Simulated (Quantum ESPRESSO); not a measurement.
## NaMgF3 (Neighborite): electronic free energy of the static lattice less the lowest against volume, fitted and tested on a withheld row

The database entry behind the starting cell lists a temperature of 1273 K, so it need not match the best structure at ambient conditions.

System: NaMgF3 (Neighborite), 1 Na, 1 Mg and 3 F in the cell, space group Pm-3m. From the study “NaMgF3 (Neighborite): zone-centre phonons”.

Method: DFT LDA, scalar-relativistic, plane waves, PseudoDojo norm-conserving pseudopotentials (Quantum ESPRESSO 7.5). Settings shared by all rows: cutoff 97 Ry, 8×8×8 k-mesh, fixed occupations, SCF threshold 1.00e-12 Ry.

Each row is one run; the cell is scaled evenly and the fractional positions agree within 0.0002.

Computed values, one withheld (times on 4 MPI ranks of Arm Neoverse V2, shared host):

```
volume (Å³/atom)  electronic free energy of the static lattice less the lowest (meV/atom)  time
           10.56                                                                    12.10  17 s
          10.897                                                                        ?  16 s
          11.234                                                                     0.00  17 s
          11.571                                                                     2.54  16 s
          11.908                                                                     9.68  16 s
```

**Question.** What electronic free energy of the static lattice less the lowest should the row at volume = 10.897 Å³/atom hold? Fit a suitable law to the other rows.

**Law.** Energy against volume follows the Birch–Murnaghan form, which is a polynomial in the Eulerian strain: second order (which fixes B′ at 4), a parabola in t = (V/11.234)^(−2/3) − 1. In symbols, E = c0 + c1 t + c2 t², with electronic free energy of the static lattice less the lowest in meV/atom.

**Fit.** Least squares on 4 rows gives c0 = 0.013016, c1 = 3.0063 and c2 = 6743.71.

```
volume (Å³/atom)          t  computed     fit  computed − fit
           10.56    0.04211     12.10  12.098           0.002
          11.234          0      0.00   0.013          -0.013
          11.571  -0.019512      2.54   2.522           0.018
          11.908  -0.038099      9.68   9.687          -0.007
```

The slope vanishes at t = -2.23e-4, so the minimum lies at V = 11.234 × (1 + t)^(−3/2) = 11.24 Å³/atom. There B = V d²E/dV² = (4/9)(1 + t)² (d²E/dt²) / V = 85.4 GPa.

**Prediction.** At volume = 10.897 Å³/atom, t = 0.020512, so the law predicts 2.912 meV/atom. The computed value is 2.87 meV/atom, 0.042 below the prediction. The row lies between fitted rows, so this is an interpolation.

[Host names and launcher messages were left out of these logs when they were recorded.]

[Logs are printed without paths, hosts, clocks, repeated set-up lines and the standing remarks that a program may print on its own settings, such as how far it seeks lower states.]

[Hosts, paths, dates, database ids (printed as entryN), source tags and the programs' standing remarks are cut or masked in the printed files.]
